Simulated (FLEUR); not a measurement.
# Collinear magnetic orders of PrZn with FLEUR

Aim: find out whether PrZn carries moments, and which collinear order costs least.

Calculated with FLEUR MaX-R8.1; PBE with U = 6.7 eV, J = 0.7 eV on Pr f; all-electron FLAPW, Dirac cores, scalar-relativistic bands.

This is a report of a sequence of runs, with most program output left out.

**1. Set-up**

Symmetry: Pm-3m, No. 221, cubic system. The conventional cell has a = 3.692 Å, b = 3.692 Å, c = 3.692 Å, α = 90.00°, β = 90.00°, γ = 90.00°. Pr has 8 Zn at 3.20 Å nearest. Nearest to Zn lie 8 Pr at 3.20 Å. Farther neighbours are not listed.

As a file:

```xyz
2
Lattice="3.6920 0.0000 0.0000 0.0000 3.6920 0.0000 0.0000 0.0000 3.6920" Properties=species:S:1:pos:R:3 pbc="T T T"
Pr    0.0000    0.0000    0.0000
Zn    1.8460    1.8460    1.8460
```

**2. Start 1: ferro +**

The parallel start comes first: it shows whether parallel moments hold. A Hubbard U acts on the open shell, since semilocal functionals spread its electrons too much.

The file n_mmp_mat seeds the f occupations with whole cubic orbitals by Hund's first rule, so that the U acts from the first pass. inpgen writes inp.xml from crystal.txt; cutoffs, mixing, functional, smearing and local orbitals are then set in the file. The k list default-1 (kpts.xml, not shown) is a Γ-centred 6×6×6 mesh; where the ranks do not divide the number of points, some are split in two of half the weight.

File inp.xml:

```
<?xml version="1.0" encoding="UTF-8" standalone="no"?>
<fleurInput fleurInputVersion="0.39">
   <comment>
      PrZn
   </comment>
   <calculationSetup>
      <cutoffs Kmax="3.6" Gmax="10.8" GmaxXC="10.8" numbands="0"/>
      <scfLoop itmax="130" minDistance="0.0001" maxIterBroyd="15" imix="Anderson" alpha="0.05" precondParam="0.0" spinf="2.0" sdNocoIR="T"/>
      <coreElectrons ctail="T" frcor="F" kcrel="0" coretail_lmax="0"/>
      <xcFunctional name="pbe" relativisticCorrections="F"/>
      <magnetism jspins="2"/>
      <soc l_soc="F" theta="0.0" phi="0.0" spav="F"/>
      <expertModes spex="0" secvar="F"/>
      <geometryOptimization l_f="F" forcealpha="1.0" forcemix="BFGS" epsdisp="0.00001" epsforce="0.00001"/>
      <ldaU l_linMix="F" mixParam="0.05" spinf="1.0"/>
   </calculationSetup>
   <cell>
      <bzIntegration valenceElectrons="25.0" mode="hist" fermiSmearingEnergy="0.00293995">
         <kPointListSelection listName="default-1"/>
         <xi:include xmlns:xi="http://www.w3.org/2001/XInclude" href="kpts.xml"> </xi:include>
      </bzIntegration>
      <xi:include xmlns:xi="http://www.w3.org/2001/XInclude" href="sym.xml"> </xi:include>
      <bulkLattice scale="1.0">
         <bravaisMatrix>
            <row-1>    6.9768688520232001     0.0000000000000000     0.0000000000000000</row-1>
            <row-2>    0.0000000000000000     6.9768688520232001     0.0000000000000000</row-2>
            <row-3>    0.0000000000000000     0.0000000000000000     6.9768688520232001</row-3>
         </bravaisMatrix>
      </bulkLattice>
   </cell>
   <atomSpecies>
      <species name="Praseodymi2.000" element="Pr" atomicNumber="59">
         <mtSphere radius="2.8" gridPoints="925" logIncrement="0.014"/>
         <atomicCutoffs lmax="10" lnonsphr="8"/>
         <electronConfig flipSpins="F">
            <coreConfig>(1s1/2) (2s1/2) (2p1/2) (2p3/2) (3s1/2) (3p1/2) (3p3/2) (4s1/2) (3d3/2) (3d5/2) (4p1/2) (4p3/2) (4d3/2) (4d5/2)</coreConfig>
            <valenceConfig>(5s1/2) (5p1/2) (5p3/2) (6s1/2) (4f5/2) (4f7/2)</valenceConfig>
            <stateOccupation state="(4f5/2)" spinUp="0.7857142857143" spinDown="0.5"/>
            <stateOccupation state="(4f7/2)" spinUp="1.7142857142857" spinDown="0.0"/>
         </electronConfig>
         <energyParameters s="6" p="6" d="5" f="4"/>
         <ldaU l="3" U="6.7" J="0.7" l_amf="F"/>
         <lo type="SCLO" l="0" n="5" eDeriv="0"/>
         <lo type="SCLO" l="1" n="5" eDeriv="0"/>
      </species>
      <species name="Zinc (Zn)" element="Zn" atomicNumber="30">
         <mtSphere radius="2.8" gridPoints="925" logIncrement="0.014"/>
         <atomicCutoffs lmax="10" lnonsphr="8"/>
         <electronConfig flipSpins="F">
            <coreConfig>(1s1/2) (2s1/2) (2p1/2) (2p3/2) (3s1/2) (3p1/2) (3p3/2)</coreConfig>
            <valenceConfig>(4s1/2) (3d3/2) (3d5/2)</valenceConfig>
         </electronConfig>
         <energyParameters s="4" p="4" d="3" f="4"/>
      </species>
   </atomSpecies>
   <atomGroups>
      <atomGroup species="Praseodymi2.000">
         <relPos label="                   1">.0000000000 .0000000000 .0000000000</relPos>
         <force calculate="T" relaxXYZ="TTT"/>
      </atomGroup>
      <atomGroup species="Zinc (Zn)">
         <relPos label="                   2">1.000/2.000 1.000/2.000 1.000/2.000</relPos>
         <force calculate="T" relaxXYZ="TTT"/>
      </atomGroup>
   </atomGroups>
   <output dos="F" band="F" slice="F">
      <bandDOS minEnergy="-.5*Htr" maxEnergy="0.5*Htr" sigma="0.015" storeEVData="T"/>
      <plotting iplot="0" polar="F">
         <plot TwoD="T" vec1="  1.0  0.0  0.0" vec2="  0.0  1.0  0.0" vec3="  0.0  0.0  1.0" zero="  0.0  0.0  0.0" file="plot"/>
      </plotting>
      <moessbauerParams electricFieldGradient="F" isomerShift="F" coreHyperfine="F" valenceHyperfine="F"/>
   </output>
</fleurInput>
```

File crystal.txt:

```
PrZn
&input film=F cartesian=F /
3.69200000000  0.00000000000  0.00000000000
0.00000000000  3.69200000000  0.00000000000
0.00000000000  0.00000000000  3.69200000000
1.8897261246
1.0 1.0 1.0

2
59 0.00000000000  0.00000000000  0.00000000000 : 2.000
30 0.50000000000  0.50000000000  0.50000000000

&kpt div1=6 div2=6 div3=6 gamma=T /
```

On the command line:

```console
$ OMP_NUM_THREADS=1 inpgen -f crystal.txt > inpgen.log  # inp.xml is then edited as shown
$ OMP_NUM_THREADS=1 mpirun -n 4 fleur_MPI > fleur.log
```

Elapsed: 17 s, on 4 MPI ranks of Intel Xeon 6975P-C (Granite Rapids), shared host; peak memory 0.29 GiB.

This step gave:

* free energy: -300381.6629 eV
* program's band gap on this mesh (in a metal only a level spacing): 0.003112 eV
* magnetization: 2.173 μB
* final state: ferromagnetic
* largest moment: 2.043 μB

After 34 cycles the largest moment stands at 2.04 μB.

**3. Run 2 (antiferro q=(1/2,1/2,1/2) +-)**

Another pattern of signs weighs the neighbour shells otherwise.

The cell is doubled to 4 atoms to hold this order. The mesh is halved along the doubled vector, so that both cells sample the same points. The k list default-1 (kpts.xml, not shown) is a Γ-centred 3×6×6 mesh.

Changes to inp.xml since step 2:

```diff
@@ -17,3 +17,3 @@
    <cell>
-      <bzIntegration valenceElectrons="25.0" mode="hist" fermiSmearingEnergy="0.00293995">
+      <bzIntegration valenceElectrons="50.0" mode="hist" fermiSmearingEnergy="0.00293995">
          <kPointListSelection listName="default-1"/>
@@ -24,5 +24,5 @@
          <bravaisMatrix>
-            <row-1>    6.9768688520232001     0.0000000000000000     0.0000000000000000</row-1>
-            <row-2>    0.0000000000000000     6.9768688520232001     0.0000000000000000</row-2>
-            <row-3>    0.0000000000000000     0.0000000000000000     6.9768688520232001</row-3>
+            <row-1>   13.9537377040464001     0.0000000000000000     0.0000000000000000</row-1>
+            <row-2>    6.9768688520232001     6.9768688520232001     0.0000000000000000</row-2>
+            <row-3>    6.9768688520232001     0.0000000000000000     6.9768688520232001</row-3>
          </bravaisMatrix>
@@ -39,2 +39,16 @@
             <stateOccupation state="(4f7/2)" spinUp="1.7142857142857" spinDown="0.0"/>
+         </electronConfig>
+         <energyParameters s="6" p="6" d="5" f="4"/>
+         <ldaU l="3" U="6.7" J="0.7" l_amf="F"/>
+         <lo type="SCLO" l="0" n="5" eDeriv="0"/>
+         <lo type="SCLO" l="1" n="5" eDeriv="0"/>
+      </species>
+      <species name="Praseodymi-2.000" element="Pr" atomicNumber="59">
+         <mtSphere radius="2.8" gridPoints="925" logIncrement="0.014"/>
+         <atomicCutoffs lmax="10" lnonsphr="8"/>
+         <electronConfig flipSpins="F">
+            <coreConfig>(1s1/2) (2s1/2) (2p1/2) (2p3/2) (3s1/2) (3p1/2) (3p3/2) (4s1/2) (3d3/2) (3d5/2) (4p1/2) (4p3/2) (4d3/2) (4d5/2)</coreConfig>
+            <valenceConfig>(5s1/2) (5p1/2) (5p3/2) (6s1/2) (4f5/2) (4f7/2)</valenceConfig>
+            <stateOccupation state="(4f5/2)" spinUp="0.5" spinDown="0.7857142857143"/>
+            <stateOccupation state="(4f7/2)" spinUp="0.0" spinDown="1.7142857142857"/>
          </electronConfig>
@@ -60,4 +74,9 @@
       </atomGroup>
+      <atomGroup species="Praseodymi-2.000">
+         <relPos label="                   2">1.000/2.000 .0000000000 .0000000000</relPos>
+         <force calculate="T" relaxXYZ="TTT"/>
+      </atomGroup>
       <atomGroup species="Zinc (Zn)">
-         <relPos label="                   2">1.000/2.000 1.000/2.000 1.000/2.000</relPos>
+         <relPos label="                   3">-1.000/4.000 1.000/2.000 1.000/2.000</relPos>
+         <relPos label="                   4">1.000/4.000 1.000/2.000 1.000/2.000</relPos>
          <force calculate="T" relaxXYZ="TTT"/>
```

File crystal.txt:

```
PrZn
&input film=F cartesian=F /
7.38400000000  0.00000000000  0.00000000000
3.69200000000  3.69200000000  0.00000000000
3.69200000000  0.00000000000  3.69200000000
1.8897261246
1.0 1.0 1.0

4
59 0.00000000000  0.00000000000  0.00000000000 : 2.000
59 0.50000000000  0.00000000000  0.00000000000 : -2.000
30 0.75000000000  0.50000000000  0.50000000000
30 0.25000000000  0.50000000000  0.50000000000

&kpt div1=3 div2=6 div3=6 gamma=T /
```

Elapsed: 62 s, on 4 MPI ranks; peak memory 0.4 GiB; 4.1 min of CPU time.

Spin moment in the muffin-tin sphere by atom:

```
atom  spin moment in the muffin-tin sphere (μB)
 Pr1                                       2.43
 Pr2                                      -2.43
 Zn3                                       0.00
 Zn4                                       0.00
```

Read from the output:

- free energy: -600764.4405 eV
- program's band gap on this mesh (in a metal only a level spacing): 1.01e-7 eV
- magnetization: 0 μB
- final state: antiferromagnetic

It lies 557 meV a seeded atom under the first start (under a U so large a difference can come mostly from another filling of the orbitals), and its largest moment is 2.43 μB against 2.04 μB.

**4. Start 3: antiferro q=(0,0,1/2) +-**

An opposed order shows whether neighbours prefer unlike signs.

This order needs a doubled cell of 4 atoms. The mesh is halved along the doubled vector, so that both cells sample the same points. The k list default-1 (kpts.xml, not shown) is a Γ-centred 6×6×3 mesh.

Changes to inp.xml since step 3:

```diff
@@ -24,5 +24,5 @@
          <bravaisMatrix>
-            <row-1>   13.9537377040464001     0.0000000000000000     0.0000000000000000</row-1>
-            <row-2>    6.9768688520232001     6.9768688520232001     0.0000000000000000</row-2>
-            <row-3>    6.9768688520232001     0.0000000000000000     6.9768688520232001</row-3>
+            <row-1>    6.9768688520232001     0.0000000000000000     0.0000000000000000</row-1>
+            <row-2>    0.0000000000000000     6.9768688520232001     0.0000000000000000</row-2>
+            <row-3>    0.0000000000000000     0.0000000000000000    13.9537377040464001</row-3>
          </bravaisMatrix>
@@ -75,3 +75,3 @@
       <atomGroup species="Praseodymi-2.000">
-         <relPos label="                   2">1.000/2.000 .0000000000 .0000000000</relPos>
+         <relPos label="                   2">.0000000000 .0000000000 1.000/2.000</relPos>
          <force calculate="T" relaxXYZ="TTT"/>
@@ -79,4 +79,4 @@
       <atomGroup species="Zinc (Zn)">
-         <relPos label="                   3">-1.000/4.000 1.000/2.000 1.000/2.000</relPos>
-         <relPos label="                   4">1.000/4.000 1.000/2.000 1.000/2.000</relPos>
+         <relPos label="                   3">1.000/2.000 1.000/2.000 1.000/4.000</relPos>
+         <relPos label="                   4">1.000/2.000 1.000/2.000 -1.000/4.000</relPos>
          <force calculate="T" relaxXYZ="TTT"/>
```

File crystal.txt:

```
PrZn
&input film=F cartesian=F /
3.69200000000  0.00000000000  0.00000000000
0.00000000000  3.69200000000  0.00000000000
0.00000000000  0.00000000000  7.38400000000
1.8897261246
1.0 1.0 1.0

4
59 0.00000000000  0.00000000000  0.00000000000 : 2.000
59 0.00000000000  0.00000000000  0.50000000000 : -2.000
30 0.50000000000  0.50000000000  0.25000000000
30 0.50000000000  0.50000000000  0.75000000000

&kpt div1=6 div2=6 div3=3 gamma=T /
```

Run time: 37 s. Hardware: 4 MPI ranks; peak memory 0.38 GiB; 2.5 min of CPU time.

Spin moment in the muffin-tin sphere by atom:

```
atom  spin moment in the muffin-tin sphere (μB)
 Pr1                                       2.14
 Pr2                                      -2.14
 Zn3                                       0.00
 Zn4                                       0.00
```

Read from the output:

- free energy: -600766.4901 eV
- program's band gap on this mesh (in a metal only a level spacing): 1.87e-8 eV
- magnetization: 0 μB
- final state: antiferromagnetic

It lies 1582 meV a seeded atom under the first start (under a U so large a difference can come mostly from another filling of the orbitals), and its largest moment is 2.14 μB against 2.04 μB.

**5. The states side by side**

Free energies are divided by the number of seeded atoms, so that cells of unlike size compare. Wavevectors q in the names are fractions of the primitive cell's reciprocal vectors.

Orders:

```
                       start        final state  typed order kept  energy over the lowest (meV a seeded atom)  largest sphere moment (μB)  net moment (μB a primitive cell)  mesh matched  CPU time (s)
                     ferro +      ferromagnetic               yes                                        1582                       2.043                             2.173           yes         68.62
antiferro q=(1/2,1/2,1/2) +-  antiferromagnetic               yes                                        1025                        2.43                                 0           yes         247.9
    antiferro q=(0,0,1/2) +-  antiferromagnetic               yes                                           0                       2.137                                 0           yes         148.2
```

Eigenvalues of the occupation matrices of the first corrected atom:

```
                       start                       majority spin                       minority spin
                     ferro +  0.98 0.32 0.32 0.32 0.00 0.00 0.00  0.00 0.00 0.00 0.00 0.00 0.00 0.00
antiferro q=(1/2,1/2,1/2) +-  0.95 0.70 0.70 0.00 0.00 0.00 0.00  0.00 0.00 0.00 0.00 0.00 0.00 0.00
    antiferro q=(0,0,1/2) +-  0.98 0.98 0.01 0.01 0.00 0.00 0.00  0.01 0.01 0.00 0.00 0.00 0.00 0.00
```

**6. What came out**

* moments, largest by run: 2.04, 2.43, 2.14 μB
* spread of the energies: 1582 meV a seeded atom

**Reading.** No order can be named lowest. Under a U these runs seem to end in unlike orbital states: the occupations of the corrected shell differ between them, or their energies lie too far apart for exchange. The differences are then no exchange energies. Open f shells have many stationary orbital fillings, so the state need not be the lowest, and spin-only moments miss the orbital part.

[Logs and program files are shortened in this print: banners, set-up blocks, solver, clock and traceback lines can be left out without a mark of their own.]

[Logs are printed without paths, hosts, clocks, repeated set-up lines and the standing remarks that a program may print on its own settings, such as how far it seeks lower states.]

[Hosts, paths, dates, database ids (printed as entryN), source tags and the programs' standing remarks are cut or masked in the printed files.]

[Where a cell is said to come from a database of computed structures, the database is the Materials Project.]
